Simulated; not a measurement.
# Li_B in BAs (F-43m), charge −2

One charge state (−2) of a substitutional impurity in BAs (F-43m), run in a cell of 64 host atoms with 1 B taken out and 1 Li put in.

Calculated with an electronic-structure code; plane-wave PAW DFT, PBE; relaxation and single points of a defect supercell at fixed charge in a uniform background.

## Step 1: Starting point

The cell holds 64 atoms: 31 B, 32 As and 1 Li. Cell: a = 9.619 Å, b = 9.619 Å, c = 9.619 Å, α = 90.0°, β = 90.0°, γ = 90.0°. It derives from BAs (space group F-43m). Nearest the centre at fractional (0.500, 0.500, 0.500): Li57 at 0.00 Å, As8 at 2.08 Å, As46 at 2.08 Å, As31 at 2.08 Å, As53 at 2.08 Å, B58 at 3.40 Å, B60 at 3.40 Å, B59 at 3.40 Å. The cell carries charge −2.

As a file:

```xyz
64
Lattice="9.6186 0.0000 0.0000 0.0000 0.0000 -9.6186 0.0000 9.6186 0.0000" Properties=species:S:1:pos:R:3 pbc="T T T"
B     0.0000    0.0000    0.0000
B     0.0000    2.4047   -2.4047
B     2.4047    2.4047    0.0000
B     2.4047    0.0000   -2.4047
As    1.2023    3.6070   -1.2023
As    1.2023    1.2023   -3.6070
As    3.6070    1.2023   -1.2023
As    3.6070    3.6070   -3.6070
B     0.0000    4.8093    0.0000
B     0.0000    7.2140   -2.4047
B     2.4047    7.2140    0.0000
B     2.4047    4.8093   -2.4047
As    1.2023    8.4163   -1.2023
As    1.2023    6.0116   -3.6070
As    3.6070    6.0116   -1.2023
As    3.6070    8.4163   -3.6070
B     0.0000    0.0000   -4.8093
B     0.0000    2.4047   -7.2140
B     2.4047    2.4047   -4.8093
B     2.4047    0.0000   -7.2140
As    1.2023    3.6070   -6.0116
As    1.2023    1.2023   -8.4163
As    3.6070    1.2023   -6.0116
As    3.6070    3.6070   -8.4163
B     0.0000    4.8093   -4.8093
B     0.0000    7.2140   -7.2140
B     2.4047    7.2140   -4.8093
B     2.4047    4.8093   -7.2140
As    1.2023    8.4163   -6.0116
As    1.2023    6.0116   -8.4163
As    3.6070    6.0116   -6.0116
As    3.6070    8.4163   -8.4163
B     4.8093    0.0000    0.0000
B     4.8093    2.4047   -2.4047
B     7.2140    2.4047    0.0000
B     7.2140    0.0000   -2.4047
As    6.0116    3.6070   -1.2023
As    6.0116    1.2023   -3.6070
As    8.4163    1.2023   -1.2023
As    8.4163    3.6070   -3.6070
B     4.8093    4.8093    0.0000
B     4.8093    7.2140   -2.4047
B     7.2140    7.2140    0.0000
B     7.2140    4.8093   -2.4047
As    6.0116    8.4163   -1.2023
As    6.0116    6.0116   -3.6070
As    8.4163    6.0116   -1.2023
As    8.4163    8.4163   -3.6070
B     4.8093    0.0000   -4.8093
B     4.8093    2.4047   -7.2140
B     7.2140    2.4047   -4.8093
B     7.2140    0.0000   -7.2140
As    6.0116    3.6070   -6.0116
As    6.0116    1.2023   -8.4163
As    8.4163    1.2023   -6.0116
As    8.4163    3.6070   -8.4163
Li    4.8093    4.8093   -4.8093
B     4.8093    7.2140   -7.2140
B     7.2140    7.2140   -4.8093
B     7.2140    4.8093   -7.2140
As    6.0116    8.4163   -6.0116
As    6.0116    6.0116   -8.4163
As    8.4163    6.0116   -6.0116
As    8.4163    8.4163   -8.4163
```

Known beforehand: the electronic dielectric constant, 9.86, and the static one, 9.94, from a response run on this crystal (DFPT, PBE) at that run's own cell.

The cell's shortest repeat is 9.6 Å.

## Step 2: Relaxing the atoms, PBE

Random displacements of about 0.03 Å break the site symmetry at the start, so that the relaxation can reach a distorted minimum if there is one. Forces are taken at the zone centre alone. The cell holds 2 electrons more than the neutral one, with a uniform background that keeps it neutral on the whole.

qm2.relax_smeared/input.yaml

```yaml
crystal:
  lattice:
    - [4.80930556, 0.0, 0.0]
    - [0.0, 0.0, -4.80930556]
    - [0.0, 4.80930556, 0.0]
  atoms:
    - { symbol: B, position: [0.0, 0.0, 0.0] }
    - { symbol: B, position: [0.0, 0.5, 0.5] }
    - { symbol: B, position: [0.5, 0.0, 0.5] }
    - { symbol: B, position: [0.5, 0.5, 0.0] }
    - { symbol: As, position: [0.25, 0.25, 0.75] }
    - { symbol: As, position: [0.25, 0.75, 0.25] }
    - { symbol: As, position: [0.75, 0.25, 0.25] }
    - { symbol: As, position: [0.75, 0.75, 0.75] }
  supercell: [2, 2, 2]
  defects: [{ substitution: { at: 56, symbol: Li } }]
total_charge: -2
basis:
  ecutwfc: 420
  xc_grid: 2
hamiltonian:
  xc: pbe
  pseudopotentials: { kind: paw, paw: { folder: soft_1 } }
kpoints:
  mp_grid: { grid: [1, 1, 1] }
scf:
  occupations: { method: fermi_dirac, width: 0.01 }
  max_iter: 80
output:
  forces: true
  charged_corrections: { epsilon: 9.86, static_epsilon: 9.94 }
relax:
  f_tol: 0.008
  max_steps: 80
  random_displacement: { amplitude: 0.03, seed: 5 }
checkpoint:
  write: "../qm2.relax_smeared.run"
  compress: false
  write_wavefunctions: true
  write_every: 100000
```

Run with:

```sh
$ dft run input.yaml --threads 4 --pin off --max-ram 7536MiB --backend cpu --events-out ev --progress --plain --runs-dir out
```

Numbers of over 12 decimals in the logs are rounded to 6 here.

Log:

```text
[... repeated set-up lines and file paths are left out, and long positions are rounded to six places ...]
Engine: dft, aarch64-unknown-linux-gnu
Pseudopotentials: kind: paw
Pseudopotential: B, paw, valence charge 3, recommended cutoff 420 eV (normal), soft_1/B.paw
Pseudopotential: As, paw, valence charge 15, recommended cutoff 420 eV (normal), soft_1/As.paw
Pseudopotential: Li, paw, valence charge 3, recommended cutoff 420 eV (normal), soft_1/Li.paw
Functional definition: PBE
  parameter kappa = 0.804
  parameter beta = 0.066725
  exchange = pbe_x(kappa = kappa, mu = beta*pi^2/3)
  correlation = pbe_c(beta = beta)
Crystal: 64 atoms, lattice volume = 889.892 Å³
Basis set: ecut = 420 eV, 17365 PW (Γ), exchange–correlation on 144×144×144 points (8 copies of the dense FFT grid, shifted against one another)
Bands: 353, of which v1, the nominal top of the filled ones, is band 289 counted from 1 (288 counted from 0)
Symmetry: 1 space group operations
k-points: 1
Non-local potential: B, projectors of the file, l = 0: 2, l = 1: 2, l = 2: 1
Non-local potential: As, projectors of the file, l = 0: 2, l = 1: 2, l = 2: 3, l = 3: 1
Non-local potential: Li, projectors of the file, l = 0: 3, l = 1: 2, l = 2: 1
PAW form: soft (Blöchl's): semilocal exchange-correlation on the pseudo side does not see the compensation charge
PAW one-centre angular grid: B, 110 points (default); XC on 64 Gauss nodes
PAW one-centre angular grid: As, 590 points (default); XC on 64 Gauss nodes
PAW one-centre angular grid: Li, 110 points (default); XC on 96 Gauss nodes
Initial density: superposition of atomic densities (chi_scale 0.1, normalization cell, long waves kept (reshape's long-wave potential 0.09 eV rms))
Initial wavefunctions: pseudopotential atomic-orbital guess
Functional: x = pbe(κ = 0.804, μ = 0.219515), c = pbe(β = 0.066725)
SCF iter   1: F=—  HF=-160430.283454 eV  |F-HF|=—  |Δ(HF+E_count)|=         —  Δρ=8.03e-2  dr2=8.41e1  ethr=3.10e-3  ⟨swp⟩=6.0  Hψ=1335  notcnv=0  defer=1
preconditioner: auto → Resta (q_TF=auto, 2.539 Å⁻¹)  ε∞=4.6  [insulator: Δε(μ)=1.735 eV  Ē_g=10.439 eV  σ=0.010 eV  W_gap=1.00  n_scr=250 (ndim 8)  ℏωp=19.9 eV  f_vac=0.000  D(μ)=0.00/eV (n_scr^D=0)  ε∞_Penn≈4.6]
SCF iter   2: F=—  HF=-160409.335273 eV  |F-HF|=—  |Δ(HF+E_count)|=    2.09e1  Δρ=3.53e-2  dr2=1.38e1  ethr=3.10e-3  ⟨swp⟩=3.0  Hψ=557  notcnv=0  defer=52
SCF iter   3: F=—  HF=-160405.928881 eV  |F-HF|=—  |Δ(HF+E_count)|=    3.41e0  Δρ=1.07e-2  dr2=1.11e0  ethr=2.39e-3  ⟨swp⟩=3.0  Hψ=418  notcnv=0  defer=52
SCF iter   4: F=—  HF=-160405.838489 eV  |F-HF|=—  |Δ(HF+E_count)|=   9.04e-2  Δρ=3.23e-3  dr2=1.31e-1  ethr=1.93e-4  ⟨swp⟩=3.0  Hψ=718  notcnv=0  defer=52
SCF iter   5: F=—  HF=-160405.827488 eV  |F-HF|=—  |Δ(HF+E_count)|=   1.10e-2  Δρ=1.23e-3  dr2=1.11e-2  ethr=2.26e-5  ⟨swp⟩=3.0  Hψ=606  notcnv=0  defer=52
SCF iter   6: F=—  HF=-160405.842683 eV  |F-HF|=—  |Δ(HF+E_count)|=   1.52e-2  Δρ=2.73e-4  dr2=5.69e-4  ethr=1.92e-6  ⟨swp⟩=4.0  Hψ=614  notcnv=0  defer=52
SCF iter   7: F=—  HF=-160405.843170 eV  |F-HF|=—  |Δ(HF+E_count)|=   4.86e-4  Δρ=5.60e-5  dr2=3.99e-5  ethr=9.84e-8  ⟨swp⟩=2.0  Hψ=598  notcnv=0  defer=52
SCF iter   8: F=—  HF=-160405.843203 eV  |F-HF|=—  |Δ(HF+E_count)|=   3.34e-5  Δρ=1.77e-5  dr2=3.73e-6  ethr=6.90e-9  ⟨swp⟩=2.0  Hψ=589  notcnv=0  defer=52
SCF iter   9: F=-160405.843206 eV  HF=-160405.843206 eV  |F-HF|=6.63e-8  |Δ(HF+E_count)|=   2.52e-6  Δρ=5.56e-6  dr2=2.86e-7  ethr=2.77e-10  ⟨swp⟩=5.0  Hψ=1241  notcnv=0
SCF 1 converged in 9 iterations: F = -160405.843206 eV  dr2 = 2.86e-7
  greatest PAW one-centre occupation: 1.001 electrons in one spin orbital (limit 2), on the Li atom at site 56 (counted from 0), in its partial waves of l = 0
relax step   1: F+E_penalty+E_count = -160405.84320564 eV  Δ(F+E_penalty+E_count) = +0.000e0 eV  max|allowed force component| = 1.501e0 eV/Å  Δτ_max = 0.0000 Å  (9 SCF iters, dr2 threshold 1.60e-6 eV, accepted)
[... the SCF cycles and remarks between the steps are left out from here to the last step ...]
relax step   2: F+E_penalty+E_count = -160406.71783024 eV  Δ(F+E_penalty+E_count) = -8.746e-1 eV  max|allowed force component| = 5.388e-1 eV/Å  Δτ_max = 0.1095 Å  (5 SCF iters, dr2 threshold 1.00e-4 eV, accepted)
relax step   3: F+E_penalty+E_count = -160406.95403428 eV  Δ(F+E_penalty+E_count) = -2.362e-1 eV  max|allowed force component| = 5.186e-2 eV/Å  Δτ_max = 0.0485 Å  (5 SCF iters, dr2 threshold 1.81e-5 eV, accepted)
relax step   4: F+E_penalty+E_count = -160406.95473329 eV  Δ(F+E_penalty+E_count) = -6.990e-4 eV  max|allowed force component| = 4.784e-2 eV/Å  Δτ_max = 0.0106 Å  (6 SCF iters, dr2 threshold 1.68e-7 eV, accepted)
relax step   5: F+E_penalty+E_count = -160406.95642835 eV  Δ(F+E_penalty+E_count) = -1.695e-3 eV  max|allowed force component| = 1.111e-3 eV/Å  Δτ_max = 0.0035 Å  (5 SCF iters, dr2 threshold 1.43e-7 eV, accepted)
iter 1 solved again at ethr=1.24e-11 eV; its pass at ethr=3.10e-3 eV (dr2=7.18e-8 eV) is discarded
SCF iter   1: F=—  HF=-160406.957137 eV  |F-HF|=—  |Δ(HF+E_count)|=         —  Δρ=2.34e-6  dr2=7.15e-8  ethr=1.24e-11  ⟨swp⟩=1.0  Hψ=979  notcnv=0  defer=52
SCF iter   2: F=—  HF=-160406.956428 eV  |F-HF|=—  |Δ(HF+E_count)|=   7.08e-4  Δρ=1.36e-6  dr2=2.14e-8  ethr=1.11e-11  ⟨swp⟩=3.0  Hψ=1394  notcnv=0
SCF iter   3: F=-160406.956428 eV  HF=-160406.956428 eV  |F-HF|=4.69e-9  |Δ(HF+E_count)|=   7.65e-9  Δρ=8.95e-7  dr2=9.49e-9  ethr=3.70e-12  ⟨swp⟩=2.0  Hψ=946  notcnv=0
SCF 6 converged in 3 iterations: F = -160406.956428 eV  dr2 = 9.49e-9
relax step   6: F+E_penalty+E_count = -160406.95642844 eV  Δ(F+E_penalty+E_count) = -8.548e-8 eV  max|allowed force component| = 1.111e-3 eV/Å  Δτ_max = 0.0000 Å  (3 SCF iters, accepted)
NSCF: frozen V_eff on 1 k-points
the band table was solved once a step of the walk had ended and its energy, with any forces and stress, was formed, with the checks that follow a solve (1261 applications of the Hamiltonian). They found nothing against the state; [...]
SCF converged after 3 iterations
Free energy (F): -160406.956428 eV
Harris-Foulkes:  -160406.956428 eV  (|F-HF|=4.69e-9)
Internal energy: -160406.956428 eV  (E = F + TS)
E sigma→0 (E₀):  -160406.956428 eV
Fermi energy:    11.220301 eV
--- Per-component energies (eV) ---
  E_band       = -7157.178201
  E_kinetic    = 4715.030044
  E_local      = -63324.330981  (includes V_loc(G=0)·N_el)
  E_nonlocal   = -12328.625655
  E_hartree    = 35557.878045
  E_xc         = -3303.252295
  E_vxc        = -3602.906913  (∫ρ·V_xc dr)
  E_paw        = -66903.067254  (= ΣΔE_a)
  E_vpaw       = -3732.102175  (= ΣTr[D̂ρ^β])
  E_aug_tail   = 0.000107  (compensation charges beyond the density's cutoff)
  E_ewald      = -54820.588440
  E_smearing   = -0.000000  (= −TS)
  E_closure    = -0.000000  (closes the sum)
  E_deformation_potential = -33.287420  (in the stress; not in F)
  Σ components = -160406.956428   (vs F -160406.956428, Δ=0.00e0)
--- Forces (eV/Å), atoms counted from 1 ---
  atom   1  B      0.00053434     0.00022388     0.00001863
  atom   2  B      0.00002338     0.00039063     0.00014155
  [... 5 atoms left out ...]
  atom   8  As    -0.00051922     0.00009533    -0.00069743
  [... 3 atoms left out ...]
  atom  12  B     -0.00054715    -0.00090530     0.00002817
  [... 6 atoms left out ...]
  atom  19  B     -0.00010004     0.00018660     0.00102066
  [... 7 atoms left out ...]
  atom  27  B      0.00003373    -0.00022375     0.00030061
  [... 3 atoms left out ...]
  atom  31  As    -0.00046673     0.00036524    -0.00059192
  [... 10 atoms left out ...]
  atom  42  B     -0.00000069     0.00015174     0.00032029
  [... 1 atom left out ...]
  atom  44  B     -0.00047807     0.00040652     0.00024373
  [... 1 atom left out ...]
  atom  46  As    -0.00055983    -0.00069834    -0.00022262
  [... 6 atoms left out ...]
  atom  53  As     0.00056559    -0.00055018     0.00046657
  [... 3 atoms left out ...]
  atom  57  Li    -0.00027779    -0.00020047    -0.00050282
  [... 7 atoms left out ...]
  max |Σ_I F_I| component: 7.51e-6 eV/Å
--- Charged-cell corrections in eV (Makov–Payne, q = -2.000 e, ε = 9.940) ---
  F (periodic)     = -160406.956428  (uncorrected; the corrections below are reported, never added to it)
  E_corr1          = +0.854649  (monopole, q²α_M/2εL)
  F Makov-Payne    = -160406.101779  (F + E_corr1; no measured alignment; for a localised charge, not one spread in a band: unchecked)
  no potential alignment in this run, which stands beside a crystal: run the host's input off dft write-host-input, and read the two finished runs by dft place-levels (neither reads a slab, a wire or a sheet, whose cell leaves a vacuum)
--- Band table (eV) ---
  k-point 0: bands = ["-33.4565", "-25.6228", "-25.6187", "-25.6187", [... 345 left out ...] "16.3652", "16.3653", "16.4136", "16.4137"]
--- Relaxed structure (6 steps of the walk, 6 accepted, 0 SCFs on fresh bases) ---
  F+E_penalty+E_count = -160406.95642844 eV   max|allowed force component| = 1.111e-3 eV/Å
  atoms:
    - { symbol: B, position: [0.000104, 0.000315, 2.0798385926822593e-5] }
    - { symbol: B, position: [-7.601006780411275e-5, 0.250648, 0.250347] }
    [... 5 atoms left out ...]
    - { symbol: As, position: [0.367465, 0.367651, 0.367367] }
    [... 3 atoms left out ...]
    - { symbol: B, position: [0.247682, 0.247885, 0.496948] }
    [... 6 atoms left out ...]
    - { symbol: B, position: [0.247687, 0.497238, 0.247596] }
    [... 7 atoms left out ...]
    - { symbol: B, position: [0.247683, 0.503413, 0.752458] }
    [... 3 atoms left out ...]
    - { symbol: As, position: [0.367479, 0.632959, 0.632664] }
    [... 10 atoms left out ...]
    - { symbol: B, position: [0.503194, 0.247885, 0.752461] }
    [... 1 atom left out ...]
    - { symbol: B, position: [0.752553, 0.247883, 0.503106] }
    [... 1 atom left out ...]
    - { symbol: As, position: [0.632786, 0.367649, 0.632695] }
    [... 6 atoms left out ...]
    - { symbol: As, position: [0.632746, 0.632968, 0.367383] }
    [... 3 atoms left out ...]
    - { symbol: Li, position: [0.500129, 0.500276, 0.500034] }
    [... 7 atoms left out ...]
```

Elapsed: 36 s, on 4 threads of Arm Neoverse V2, shared host; peak memory 1.3 GiB.

The steps of the relaxation:

```
step  energy less that of the first step (eV)  largest force component (eV/Å)
   1                                   0.0000                          1.5007
   2                                  -0.8746                          0.5388
   3                                  -1.1108                          0.0519
   4                                  -1.1115                          0.0478
   5                                  -1.1132                          0.0011
   6                                  -1.1132                          0.0011
```

The atoms that moved most (Å, from the sites as typed, ahead of the random displacement, the mean shift of all atoms taken out):

```
atom      dx      dy      dz  length
As46   0.074   0.074   0.074   0.128
 As8  -0.074  -0.074   0.074   0.128
As53   0.073  -0.074  -0.074   0.127
As31  -0.073   0.073  -0.074   0.127
 B27  -0.023   0.023  -0.030   0.045
 B28  -0.023   0.030  -0.023   0.044
 B34  -0.030  -0.023   0.023   0.044
 B58  -0.030   0.023  -0.023   0.044
```

The largest force component ends at 0.0011 eV/Å, within the tolerance of 0.008 eV/Å. The energy fell by 1.11 eV, counted from the randomly displaced start.

Neighbours of Li57 at the end:

```
atom  distance (Å)
As46         2.210
 As8         2.210
As53         2.210
As31         2.210
 B42         3.434
 B44         3.434
 B12         3.434
 B59         3.434
 B34         3.434
 B51         3.434
 B27         3.434
 B19         3.434
 B60         3.434
 B58         3.434
 B50         3.434
 B28         3.434
```

(Part 1 of 2 ends here.)

[Logs are printed without paths, hosts, clocks, repeated set-up lines and the standing remarks that a program may print on its own settings, such as how far it seeks lower states.]

[Hosts, paths, dates, database ids (printed as entryN), source tags and the programs' standing remarks are cut or masked in the printed files.]

[A defect's name tells the site on which it was built; relaxed atoms can leave that site.]

[For some hosts the program warned that the k-mesh of the response run may be too coarse for force constants and the static dielectric constant; such warnings are not shown here.]
